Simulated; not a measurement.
Consider Mn3AlC, space group Pm-3m.

Symmetry: Pm-3m, No. 221, cubic system. The conventional cell has a = 3.961 Å, b = 3.961 Å, c = 3.961 Å, α = 90.00°, β = 90.00°, γ = 90.00°. Mn has 2 C at 1.98 Å and 8 Mn at 2.80 Å and 4 Al at 2.80 Å nearest. Al has 12 Mn at 2.80 Å nearest. C has 6 Mn at 1.98 Å nearest. Farther neighbours are not listed.

```xyz
10
Lattice="3.9607 0.0000 0.0000 0.0000 7.9215 0.0000 0.0000 3.9607 3.9607" Properties=species:S:1:pos:R:3 pbc="T T T"
Mn    0.0000    1.9804    1.9804
Mn    0.0000    5.9411    1.9804
Mn    1.9804    1.9804    0.0000
Mn    1.9804    5.9411    0.0000
Mn    1.9804    7.9215    1.9804
Mn    1.9804    3.9607    1.9804
Al    0.0000    0.0000    0.0000
Al    0.0000    3.9607    0.0000
C     1.9804    1.9804    1.9804
C     1.9804    5.9411    1.9804
```

Level of theory: PBEsol; plane-wave spin-polarised DFT, collinear, default PAW files, self-consistent single point. Run with cutoff 420 eV, 8×4×8 k-mesh, Fermi-Dirac occupations, smearing width 0.15 eV, initial order antiferro q=(0,1/2,1/2) +-+-+-, supercell matrix ([1, 0, 0], [0, 2, 0], [0, 1, 1]), start orbitals atoms, PAW set soft 2, starting moments 3.5 -3.5 3.5 -3.5 3.5 -3.5 0 0 0 0 μB. Functional: PBEsol. The cell is a computed entry of a database, at its computed volume; whether it is the phase that this substance takes at low temperature was not checked, so the results belong to this structure alone.

In doubt: warnings of the run leave room for a lower electronic state, so energies may not be the lowest and differences between runs may mislead.

Question: Predict the site moment.

Opposed moments of equal size cancel, so the cell has no net moment. Symmetry leaves 4 kinds of site among the 10 atoms, and equivalent atoms carry values of equal size. Of the site moment by atom, the largest in size is 2.12 μB, on Mn1.

Site moment by atom:

```tsv
atom	site moment (μB)
Mn1	2.12
Mn2	-2.12
Mn3	1.68
Mn4	-1.68
Mn5	1.68
Mn6	-1.68
Al7	0.00
Al8	0.00
C9	-0.04
C10	0.04
```

Measured cost: 38 s on 4 threads of Arm Neoverse V1, shared host (SCF, PBEsol, spin-polarised, Mn3AlC, 10 atoms, k-mesh 8×4×8, cutoff 420 eV).

[Logs and program files are shortened in this print: banners, set-up blocks, solver, clock and traceback lines can be left out without a mark of their own.]

[Logs are printed without paths, hosts, clocks, repeated set-up lines and the standing remarks that a program may print on its own settings, such as how far it seeks lower states.]

[Hosts, paths, dates, database ids (printed as entryN), source tags and the programs' standing remarks are cut or masked in the printed files.]

[Where a cell is said to come from a database of computed structures, the database is the Materials Project.]
